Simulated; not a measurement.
# Settings and their price: glassy Na2MgSi3O8 (182 atoms)

Density of this cell: 2.58 g/cm³. The cell holds 182 atoms: 13 Mg, 26 Na, 104 O and 39 Si. Its edges and angles: a = 13.325 Å, b = 13.325 Å, c = 13.325 Å, α = 90.0°, β = 90.0°, γ = 90.0°. 182 atoms (13 Mg, 26 Na, 104 O, 39 Si) placed at random at 2.58 g/cm³, melted at 4500 K for 20 ps at fixed volume with the Morse and Coulomb pair potential with partial charges (Pedone, Malavasi, Menziani, Cormack and Segre, J. Phys. Chem. B 110, 11780 (2006)). Quenched from 4500 K to 300 K at 20 K/ps and fixed volume, held 5 ps.

Geometry: as in the input.

Reference run: Kohn-Sham DFT, PBE, PAW (set soft_2), plane waves, cutoff 420 eV, Γ point, gaussian smearing of 0.025 eV.

| Property | Result |
| --- | --- |
| r.m.s. force component | 1.305 eV/Å |
| pressure | 4.941 GPa |
| gap (highest filled to lowest empty level) | 1.777 eV |
| SCF cycles | 10 |
| time | 23 s on 8 threads of Intel Xeon 6975P-C (Granite Rapids), shared host |

Q: Estimate how much each variant changes the results, and its time and memory.
- cutoff 350 eV
- functional r2SCAN (500 eV)
- functional PBEsol
- scf.mixing.preconditioner = "ldos"

Each row is set against the plane-wave reference (Kohn-Sham DFT, PBE, PAW (set soft_2), plane waves; r.m.s. force component 1.31 eV/Å). Energies are set beside the reference only for runs with its functional, potentials and electron count. The program adds a Pulay correction for the finite basis to its stress, so pressure follows the cutoff otherwise than in a code without one. Times are for 8 threads of Intel Xeon 6975P-C (Granite Rapids), shared host. The reference's time includes ELF and grids, which some other runs skip.

| run | Δ force, r.m.s. (meV/Å) | share of r.m.s. force (%) | Δ energy (meV/atom) | Δ pressure (GPa) | Δ gap (eV) | cycles | time | host memory (GiB) |
| --- | --- | --- | --- | --- | --- | --- | --- | --- |
| reference | - | - | - | - | - | 10 | 23 s | 4.4 |
| cutoff 350 eV | 7.21 | 0.552 | 49.0 | -0.0651 | -0.0067 | 10 | 18 s | 3.6 |
| functional r2SCAN (500 eV) | 140 | 10.7 | - | -4.42 | 0.500 | 10 | 40 s | 8.1 |
| functional PBEsol | 57.3 | 4.39 | - | -2.62 | -0.0154 | 11 | 21 s | 4.4 |
| scf.mixing.preconditioner = "ldos" | 0.011 | 9.0e-4 | 0 | 0 | 0 | 10 | 22 s | 4.4 |

Among the changes of functional, dispersion, potentials or spin set against this reference, functional r2SCAN (500 eV) moves the forces most, by 140 meV/Å r.m.s. (11 %). Among numerical settings the force difference runs from 0.011 meV/Å (scf.mixing.preconditioner = "ldos") to 7.2 meV/Å (cutoff 350 eV). 

[Hosts, paths, dates, database ids (printed as entryN), source tags and the programs' standing remarks are cut or masked in the printed files.]
